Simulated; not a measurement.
**HfTeO (model structure) sheet: optical absorption**

Aim: how much light one layer of HfTeO (model structure) absorbs, and at which energies. The cell was made here by substitution or stacking, whether or not such a phase is known.

Method: DFT, PBE, plane-wave PAW, default files, scalar-relativistic, independent-particle optical response without local fields.

## 1. The structure

The cell holds 3 atoms: 1 Hf, 1 Te and 1 O. Cell: a = 3.495 Å, b = 3.495 Å, c = 29.552 Å, α = 90.0°, β = 90.0°, γ = 120.0°. All S replaced by O in a single layer of HfTeS. Vacuum lies along c. The height across the vacuum is the one that the program set for its solve, not the one typed.

## 2. Relaxation

The structure was built or cut out here, so it is relaxed before any spectrum is computed.

This step: DFT, PBE, plane-wave PAW, default files, scalar-relativistic, relaxation.

input.yaml reads:

```yaml
crystal:
  lattice:
    - [3.49499977, 0.0, 0.0]
    - [-1.74749989, 3.02675858, 0.0]
    - [0.0, 0.0, 19.13981469]
  atoms:
    - { symbol: Hf, position: [0.33333333, 0.66666667, 0.48583828] }
    - { symbol: Te, position: [0.0, 0.0, 0.57513553] }
    - { symbol: O, position: [0.66666667, 0.33333333, 0.42486447] }
  periodic: [true, true, false]
kpoints:
  mp_grid: { grid: [7, 7, 1] }
scf:
  occupations: { method: fermi_dirac, width: 0.05 }
hamiltonian:
  xc: pbe
  pseudopotentials: { kind: paw }
output:
  forces: true
  stress: true
relax:
  f_tol: 0.02
  max_steps: 50
  cell: {}
```

Launch:

```sh
$ dft run input.yaml --threads 4 --pin off --max-ram 8192MiB --backend cpu --events-out ev --progress --plain --runs-dir out
```

Numbers of over 12 decimals in the logs are rounded to 6 here.

The log of the run:

```text
Warning: crystal.periodic: the lattice vector that does not repeat stood 0.000° off the slab's normal, 19.140 Å along it as the deck builds it. The run solves the slab on a vector along the normal, 29.552 Å long, with every atom where it was (on the deck's vector they left 16.26 Å outside them, and the widest stretch free of ions among them is 1.71 Å). A fractional position that the run reports is one of the run's ce [...]
crystal.periodic: the lattice vector that does not repeat stood 0.000° off the slab's normal, 19.140 Å along it as the deck builds it. The run solves the slab on a vector along the normal, 29.552 Å long, with every atom where it was (on the deck's vector they left 16.26 Å outside them, and the widest stretch free of ions among them is 1.71 Å). A fractional position that the run reports is one of the run's cell, which [...]
Engine: dft, x86_64-unknown-linux-gnu
Pseudopotentials: kind: paw
Pseudopotential: Hf, paw, valence charge 26, recommended cutoff 420 eV (normal), Hf.paw
Pseudopotential: Te, paw, valence charge 16, recommended cutoff 420 eV (normal), Te.paw
Pseudopotential: O, paw, valence charge 6, recommended cutoff 420 eV (normal), O.paw
Functional definition: PBE
  parameter kappa = 0.804
  parameter beta = 0.066725
  exchange = pbe_x(kappa = kappa, mu = beta*pi^2/3)
  correlation = pbe_c(beta = beta)
Crystal: 3 atoms, lattice volume = 312.620 Å³
Basis set: ecut = 420 eV, 6093 PW (Γ), exchange–correlation on 48×48×400 points (8 copies of the dense FFT grid, shifted against one another)
Bands: 29, of which v1, the nominal top of the filled ones, is band 24 counted from 1 (23 counted from 0)
Symmetry: 6 space group operations
Space group: P3m1 (ITA 156), of the structure as read, at distance tolerance 6.8e-5 Å
k-points: 8 of 49 (time reversal used)
Non-local potential: Hf, projectors of the file, l = 0: 3, l = 1: 2, l = 2: 2, l = 3: 3
Non-local potential: Te, projectors of the file, l = 0: 2, l = 1: 2, l = 2: 2, l = 3: 2
Non-local potential: O, projectors of the file, l = 0: 2, l = 1: 2, l = 2: 1
PAW form: soft (Blöchl's): semilocal exchange-correlation on the pseudo side does not see the compensation charge
PAW one-centre angular grid: Hf, 590 points (default); XC on 64 Gauss nodes
PAW one-centre angular grid: Te, 590 points (default); XC on 64 Gauss nodes
PAW one-centre angular grid: O, 110 points (default); XC on 64 Gauss nodes
Initial density: superposition of atomic densities (neutral atoms: chi_scale 0, normalization atom), corrected by the library's trained network
Initial wavefunctions: pseudopotential atomic-orbital guess
Functional: x = pbe(κ = 0.804, μ = 0.219515), c = pbe(β = 0.066725)
SCF iter   1: F=—  HF=-23270.375709 eV  |F-HF|=—  |Δ(HF+E_count)|=         —  Δρ=4.33e-3  dr2=2.82e-1  ethr=1.77e-3  ⟨swp⟩=13.0  Hψ=1567  notcnv=0
preconditioner: auto → LDOS  [insulator: Δε(μ)=0.351 eV  Ē_g=12.314 eV  σ=0.050 eV  W_gap=0.93  n_scr=18 (ndim 8)  ℏωp=11.5 eV  f_vac=0.789  D(μ)=0.16/eV (n_scr^D=2)  ε∞_Penn≈1.9  β→1.0]
SCF iter   2: F=—  HF=-23270.487391 eV  |F-HF|=—  |Δ(HF+E_count)|=   1.12e-1  Δρ=9.11e-3  dr2=1.37e0  ethr=5.87e-4  ⟨swp⟩=5.2  Hψ=534  notcnv=0  defer=1  recentre
SCF iter   3: F=—  HF=-23270.351570 eV  |F-HF|=—  |Δ(HF+E_count)|=   1.36e-1  Δρ=1.26e-3  dr2=2.68e-2  ethr=5.87e-4  ⟨swp⟩=5.4  Hψ=494  notcnv=0  defer=1
SCF iter   4: F=—  HF=-23270.349636 eV  |F-HF|=—  |Δ(HF+E_count)|=   1.93e-3  Δρ=5.17e-4  dr2=1.08e-3  ethr=5.58e-5  ⟨swp⟩=3.2  Hψ=463  notcnv=0  defer=1
SCF iter   5: F=—  HF=-23270.349699 eV  |F-HF|=—  |Δ(HF+E_count)|=   6.33e-5  Δρ=2.63e-4  dr2=2.25e-4  ethr=2.25e-6  ⟨swp⟩=3.1  Hψ=503  notcnv=0  defer=1
SCF iter   6: F=—  HF=-23270.349777 eV  |F-HF|=—  |Δ(HF+E_count)|=   7.84e-5  Δρ=2.94e-4  dr2=4.17e-4  ethr=4.68e-7  ⟨swp⟩=3.1  Hψ=522  notcnv=0  defer=1
SCF iter   7: F=—  HF=-23270.349696 eV  |F-HF|=—  |Δ(HF+E_count)|=   8.17e-5  Δρ=1.56e-4  dr2=1.05e-4  ethr=4.68e-7  ⟨swp⟩=2.4  Hψ=423  notcnv=0  defer=1
SCF iter   8: F=—  HF=-23270.349674 eV  |F-HF|=—  |Δ(HF+E_count)|=   2.14e-5  Δρ=5.99e-5  dr2=1.61e-5  ethr=2.19e-7  ⟨swp⟩=2.1  Hψ=426  notcnv=0  defer=1
SCF iter   9: F=—  HF=-23270.349658 eV  |F-HF|=—  |Δ(HF+E_count)|=   1.66e-5  Δρ=5.13e-6  dr2=6.90e-8  ethr=2.08e-10  ⟨swp⟩=8.1  Hψ=1590  notcnv=0
SCF iter  10: F=-23270.349658 eV  HF=-23270.349658 eV  |F-HF|=2.15e-8  |Δ(HF+E_count)|=   2.32e-8  Δρ=1.84e-6  dr2=5.89e-9  ethr=1.44e-10  ⟨swp⟩=3.5  Hψ=971  notcnv=0
SCF 1 converged in 10 iterations: F = -23270.349658 eV  dr2 = 5.89e-9
  greatest PAW one-centre occupation: 0.998 electrons in one spin orbital (limit 2), on the Hf atom at site 0 (counted from 0), in its partial waves of l = 0
relax step   1: F+E_penalty+E_count = -23270.34965775 eV  Δ(F+E_penalty+E_count) = +0.000e0 eV  max|allowed force component| = 7.570e0 eV/Å  Δτ_max = 0.0000 Å  P = +5.151 N/m  Ω = 312.620 Å³  fix = [c, alpha, beta]  reactions: c +0.000 N/m  (10 SCF iters, dr2 threshold 1.00e-7 eV, accepted)
Crystal: 3 atoms, lattice volume = 314.576 Å³
Basis set: ecut = 420 eV, 6141 PW (Γ), exchange–correlation on 48×48×400 points (8 copies of the dense FFT grid, shifted against one another)
Initial density: handed on by an earlier stage of this run
Initial wavefunctions: those handed on with the density
iter 1 solved again at ethr=1.87e-3 eV; its pass at ethr=3.10e-3 eV (dr2=8.98e-1 eV) is discarded
SCF iter   1: F=—  HF=-23271.743398 eV  |F-HF|=—  |Δ(HF+E_count)|=         —  Δρ=7.66e-3  dr2=8.98e-1  ethr=1.87e-3  ⟨swp⟩=2.0  Hψ=1588  notcnv=0
preconditioner: auto → LDOS  [insulator: Δε(μ)=0.758 eV  Ē_g=12.530 eV  σ=0.050 eV  W_gap=0.77  n_scr=18 (ndim 8)  ℏωp=11.5 eV  f_vac=0.782  D(μ)=1.30/eV (n_scr^D=8)  ε∞_Penn≈1.8  β→1.0]
SCF iter   2: F=—  HF=-23271.659110 eV  |F-HF|=—  |Δ(HF+E_count)|=   8.43e-2  Δρ=6.59e-3  dr2=3.74e-1  ethr=1.87e-3  ⟨swp⟩=4.6  Hψ=668  notcnv=0
SCF iter   3: F=—  HF=-23271.613734 eV  |F-HF|=—  |Δ(HF+E_count)|=   4.54e-2  Δρ=1.22e-3  dr2=5.53e-2  ethr=7.80e-4  ⟨swp⟩=4.4  Hψ=574  notcnv=0
SCF iter   4: F=—  HF=-23271.612299 eV  |F-HF|=—  |Δ(HF+E_count)|=   1.43e-3  Δρ=8.85e-4  dr2=2.66e-3  ethr=1.15e-4  ⟨swp⟩=3.5  Hψ=382  notcnv=0
SCF iter   5: F=—  HF=-23271.612286 eV  |F-HF|=—  |Δ(HF+E_count)|=   1.28e-5  Δρ=3.22e-4  dr2=3.30e-4  ethr=5.53e-6  ⟨swp⟩=3.1  Hψ=515  notcnv=0
SCF iter   6: F=—  HF=-23271.612486 eV  |F-HF|=—  |Δ(HF+E_count)|=   2.00e-4  Δρ=1.38e-4  dr2=7.10e-5  ethr=6.88e-7  ⟨swp⟩=3.1  Hψ=509  notcnv=0
SCF iter   7: F=—  HF=-23271.612448 eV  |F-HF|=—  |Δ(HF+E_count)|=   3.82e-5  Δρ=3.73e-5  dr2=2.66e-6  ethr=1.48e-7  ⟨swp⟩=2.8  Hψ=482  notcnv=0
[...]
Crystal: 3 atoms, lattice volume = 320.191 Å³
Basis set: ecut = 420 eV, 6225 PW (Γ), exchange–correlation on 48×48×400 points (8 copies of the dense FFT grid, shifted against one another)
iter 1 solved again at ethr=2.65e-4 eV; its pass at ethr=3.10e-3 eV (dr2=1.27e-1 eV) is discarded
SCF iter   1: F=—  HF=-23271.718508 eV  |F-HF|=—  |Δ(HF+E_count)|=         —  Δρ=3.48e-3  dr2=1.27e-1  ethr=2.65e-4  ⟨swp⟩=2.1  Hψ=1655  notcnv=0
preconditioner: auto → LDOS  [insulator: Δε(μ)=0.812 eV  Ē_g=12.586 eV  σ=0.050 eV  W_gap=0.80  n_scr=18 (ndim 8)  ℏωp=11.4 eV  f_vac=0.788  D(μ)=1.48/eV (n_scr^D=8)  ε∞_Penn≈1.8  β→1.0]
SCF iter   2: F=—  HF=-23271.685775 eV  |F-HF|=—  |Δ(HF+E_count)|=   3.27e-2  Δρ=2.54e-3  dr2=1.89e-2  ethr=2.65e-4  ⟨swp⟩=5.0  Hψ=599  notcnv=0  defer=1
SCF iter   3: F=—  HF=-23271.684177 eV  |F-HF|=—  |Δ(HF+E_count)|=   1.60e-3  Δρ=5.81e-4  dr2=2.45e-3  ethr=3.93e-5  ⟨swp⟩=3.2  Hψ=462  notcnv=0
SCF iter   4: F=—  HF=-23271.684169 eV  |F-HF|=—  |Δ(HF+E_count)|=   7.62e-6  Δρ=1.93e-4  dr2=1.60e-4  ethr=5.10e-6  ⟨swp⟩=2.8  Hψ=474  notcnv=0
SCF iter   5: F=—  HF=-23271.684171 eV  |F-HF|=—  |Δ(HF+E_count)|=   1.94e-6  Δρ=6.22e-5  dr2=2.03e-5  ethr=3.33e-7  ⟨swp⟩=3.6  Hψ=570  notcnv=0
SCF iter   6: F=—  HF=-23271.684171 eV  |F-HF|=—  |Δ(HF+E_count)|=   3.42e-7  Δρ=2.42e-5  dr2=4.92e-6  ethr=4.23e-8  ⟨swp⟩=3.0  Hψ=507  notcnv=0
SCF iter   7: F=-23271.684171 eV  HF=-23271.684170 eV  |F-HF|=1.45e-6  |Δ(HF+E_count)|=   1.12e-6  Δρ=7.85e-6  dr2=1.26e-7  ethr=6.25e-10  ⟨swp⟩=6.0  Hψ=1468  notcnv=0
SCF 3 converged in 7 iterations: F = -23271.684171 eV  dr2 = 1.26e-7
relax step   3: F+E_penalty+E_count = -23271.68417108 eV  Δ(F+E_penalty+E_count) = -7.172e-2 eV  max|allowed force component| = 2.000e-1 eV/Å  Δτ_max = 0.1026 Å  P = +0.270 N/m  Ω = 320.191 Å³  energy of the carried Pulay correction = -2.134e-3 eV  fix = [c, alpha, beta]  reactions: c +0.000 N/m  (7 SCF iters, dr2 threshold 3.00e-7 eV, accepted)
[...]
relax step   4: F+E_penalty+E_count = -23271.68605617 eV  Δ(F+E_penalty+E_count) = -1.885e-3 eV  max|allowed force component| = 3.527e-2 eV/Å  Δτ_max = 0.0117 Å  P = +0.127 N/m  Ω = 319.790 Å³  energy of the carried Pulay correction = -2.022e-3 eV  fix = [c, alpha, beta]  reactions: c +0.000 N/m  (5 SCF iters, dr2 threshold 3.00e-7 eV, accepted)
[...]
relax step   5: F+E_penalty+E_count = -23271.68604886 eV  Δ(F+E_penalty+E_count) = +7.311e-6 eV  max|allowed force component| = 5.494e-3 eV/Å  Δτ_max = 0.0015 Å  P = +0.006 N/m  Ω = 320.135 Å³  energy of the carried Pulay correction = -2.118e-3 eV  fix = [c, alpha, beta]  reactions: c +0.000 N/m  (4 SCF iters, dr2 threshold 7.77e-8 eV, accepted)
[...]
relax step   6: F+E_penalty+E_count = -23271.68867109 eV  Δ(F+E_penalty+E_count) = -2.622e-3 eV  max|allowed force component| = 5.619e-3 eV/Å  Δτ_max = 0.0000 Å  P = +0.059 N/m  Ω = 320.135 Å³  fix = [c, alpha, beta]  reactions: c +0.000 N/m  stress off target by 5.85e-2 N/m on what of the cell is left free  SCF on the basis re-selected at this cell (its energy is not comparable with the rows above)  (7 SCF iters)
[...]
relax step   7: F+E_penalty+E_count = -23271.68861009 eV  Δ(F+E_penalty+E_count) = +6.100e-5 eV  max|allowed force component| = 1.807e-3 eV/Å  Δτ_max = 0.0008 Å  P = +0.002 N/m  Ω = 320.408 Å³  energy of the carried Pulay correction = -8.063e-5 eV  fix = [c, alpha, beta]  reactions: c +0.000 N/m  (5 SCF iters, dr2 threshold 5.16e-9 eV, accepted)
iter 1 solved again at ethr=9.54e-7 eV; its pass at ethr=3.10e-3 eV (dr2=4.58e-4 eV) is discarded
SCF iter   1: F=—  HF=-23271.688405 eV  |F-HF|=—  |Δ(HF+E_count)|=         —  Δρ=1.94e-5  dr2=3.20e-8  ethr=9.54e-7  ⟨swp⟩=5.2  Hψ=2318  notcnv=0
eigensolver tolerance schedule: the retry pair's looser diagonalisation over-reported the residual by 14318.47 of it (diagonalisation noise at an unbounded share of the residual, at the tolerance the schedule requests for it); recorded, not acted on — ethr = c·dr2/N_el stays at c = 1.0e-1
preconditioner: auto → LDOS  [insulator: Δε(μ)=0.724 eV  Ē_g=12.513 eV  σ=0.050 eV  W_gap=0.87  n_scr=18 (ndim 8)  ℏωp=11.4 eV  f_vac=0.788  D(μ)=1.49/eV (n_scr^D=8)  ε∞_Penn≈1.8  β→1.0]
SCF iter   2: F=—  HF=-23271.688704 eV  |F-HF|=—  |Δ(HF+E_count)|=   2.99e-4  Δρ=2.91e-6  dr2=3.15e-8  ethr=6.66e-11  ⟨swp⟩=6.9  Hψ=1036  notcnv=0
SCF iter   3: F=—  HF=-23271.688704 eV  |F-HF|=—  |Δ(HF+E_count)|=   1.20e-8  Δρ=8.91e-7  dr2=4.96e-9  ethr=6.56e-11  ⟨swp⟩=2.1  Hψ=436  notcnv=0
SCF iter   4: F=—  HF=-23271.688704 eV  |F-HF|=—  |Δ(HF+E_count)|=   1.01e-7  Δρ=2.71e-7  dr2=2.08e-10  ethr=1.03e-11  ⟨swp⟩=3.1  Hψ=564  notcnv=0
SCF iter   5: F=—  HF=-23271.688704 eV  |F-HF|=—  |Δ(HF+E_count)|=   1.02e-7  Δρ=1.41e-7  dr2=9.34e-11  ethr=1.00e-12  ⟨swp⟩=3.6  Hψ=543  notcnv=0
SCF iter   6: F=-23271.688704 eV  HF=-23271.688704 eV  |F-HF|=1.18e-8  |Δ(HF+E_count)|=   5.17e-9  Δρ=3.48e-8  dr2=4.62e-12  ethr=1.00e-12  ⟨swp⟩=8.8  Hψ=1647  notcnv=0
SCF 8 converged in 6 iterations: F = -23271.688704 eV  dr2 = 4.62e-12
relax step   8: F+E_penalty+E_count = -23271.68870409 eV  Δ(F+E_penalty+E_count) = -9.400e-5 eV  max|allowed force component| = 1.799e-3 eV/Å  Δτ_max = 0.0000 Å  P = +0.002 N/m  Ω = 320.408 Å³  fix = [c, alpha, beta]  reactions: c +0.000 N/m  stress off target by 2.09e-3 N/m on what of the cell is left free  SCF on the basis re-selected at this cell (its energy is not comparable with the rows above)  (6 SCF iters)
basis re-selected at this cell: Δ(F+E_penalty+E_count) = -9.400e-5 eV, ΔP = +0.001 N/m vs the last step (what re-selecting the basis moved, of the pressure what is left beyond the Pulay correction that the steps carried, after the strain that the cell walked since its last selection, with what the two solves' SCF thresholds leave and, on support functions, any second-order correction that the steps lacked; it is no m [...]
SCF converged after 6 iterations
Free energy (F): -23271.688704 eV
Harris-Foulkes:  -23271.688704 eV  (|F-HF|=1.18e-8)
Internal energy: -23271.674077 eV  (E = F + TS)
E sigma→0 (E₀):  -23271.681390 eV
Entropy (-TS):   -0.014627 eV (-4.876 meV/atom)
Fermi energy:    -3.058357 eV
--- Per-component energies (eV) ---
  E_band       = -1159.595469
  E_kinetic    = 776.122139
  E_local      = -123938.467369  (includes V_loc(G=0)·N_el)
  E_nonlocal   = -1506.304945
  E_hartree    = 61481.156257
  E_xc         = -497.641382
  E_vxc        = -463.877587  (∫ρ·V_xc dr)
  E_paw        = -11746.618316  (= ΣΔE_a)
  E_vpaw       = 1010.617603  (= ΣTr[D̂ρ^β])
  E_aug_tail   = 0.002247  (compensation charges beyond the density's cutoff)
  E_ewald      = 52160.077292
  E_smearing   = -0.014627  (= −TS)
  E_closure    = -0.000000  (closes the sum)
  Σ components = -23271.688704   (vs F -23271.688704, Δ=0.00e0)
--- Forces (eV/Å), atoms counted from 1 ---
  atom   1  Hf    -0.00000000     0.00000000    -0.00179824
  atom   2  Te     0.00000000    -0.00000000     0.00013403
  atom   3  O     -0.00000000     0.00000000     0.00166541
  max |Σ_I F_I| component: 1.20e-6 eV/Å
--- 2D stress c σ (N/m, compression-positive) ---
        0.002089      -0.000000      -0.000000
       -0.000000       0.002089      -0.000000
       -0.000000      -0.000000       0.000000
  P = ½ c Tr σ = 0.0021 N/m
--- Relaxed structure (6 steps of the walk, 6 accepted, 2 SCFs on fresh bases) ---
  F+E_penalty+E_count = -23271.68870409 eV   max|allowed force component| = 1.799e-3 eV/Å   (the final SCF, on the basis selected at the relaxed cell)
  cell:  # Å, volume = 320.4079 Å³
    - [3.538266, 2.922487754741554e-9, 0]
    - [-1.769133, 3.064228, 0]
    - [0, 0, 29.552320]
  atoms:
    - { symbol: Hf, position: [0.333333, 0.666667, 0.306454] }
    - { symbol: Te, position: [6.562413849477793e-19, 1.3124827717732155e-18, 0.374589] }
    - { symbol: O, position: [0.666667, 0.333333, 0.281274] }
```

Wall time 11 s (4 threads of Intel Xeon Platinum 8559C (Emerald Rapids), shared host); peak memory 0.68 GiB; 34 s of CPU time.

With the open boundary the program solves in a cell lengthened to 29.6 Å along the normal; volumes below are of that cell.

Relaxation path:

| step | energy less that of the first step (eV) | largest force component (eV/Å) | volume (Å³) |
| --- | --- | --- | --- |
| 1 | 0.0000 | 7.5703 | 312.62 |
| 2 | -1.2628 | 1.1295 | 314.58 |
| 3 | -1.3345 | 0.2000 | 320.19 |
| 4 | -1.3364 | 0.0353 | 319.79 |
| 5 | -1.3364 | 0.0055 | 320.13 |
| 6* | -1.3390 | 0.0056 | 320.13 |
| 7 | -1.3390 | 0.0018 | 320.41 |
| 8* | -1.3390 | 0.0018 | 320.41 |

Relaxation steps marked * repeat the geometry before them on a plane-wave basis chosen anew for their cell, so energy and pressure can jump there.

The run keeps the 6 symmetry operations that it works with, so distortions that break them were not tested.

```csv
cell as run,before,after,change
a (Å),3.495,3.538,+1.2 %
b (Å),3.495,3.538,+1.2 %
```

The atoms that moved most (Å, along periodic axes as changes of fractional coordinates times the final cell, across vacuum about the mean position):

```csv
atom,dx,dy,dz,length
Hf1,0.000,0.000,-0.242,0.242
O3,0.000,0.000,0.180,0.180
Te2,0.000,0.000,0.062,0.062
```

The relaxed structure:

```
Hf Te O
1.0
     3.53827    0.00000    0.00000
    -1.76913    3.06423    0.00000
     0.00000    0.00000   29.55232
Hf Te O
1 1 1
Direct
  0.33333 0.66667 0.30645
  0.00000 0.00000 0.37459
  0.66667 0.33333 0.28127
```

The relaxation ends with a largest force component of 0.0018 eV/Å.

(Continued in part 2 of 2.)

[Logs are printed without paths, hosts, clocks, repeated set-up lines and the standing remarks that a program may print on its own settings, such as how far it seeks lower states.]

[Hosts, paths, dates, database ids (printed as entryN), source tags and the programs' standing remarks are cut or masked in the printed files.]
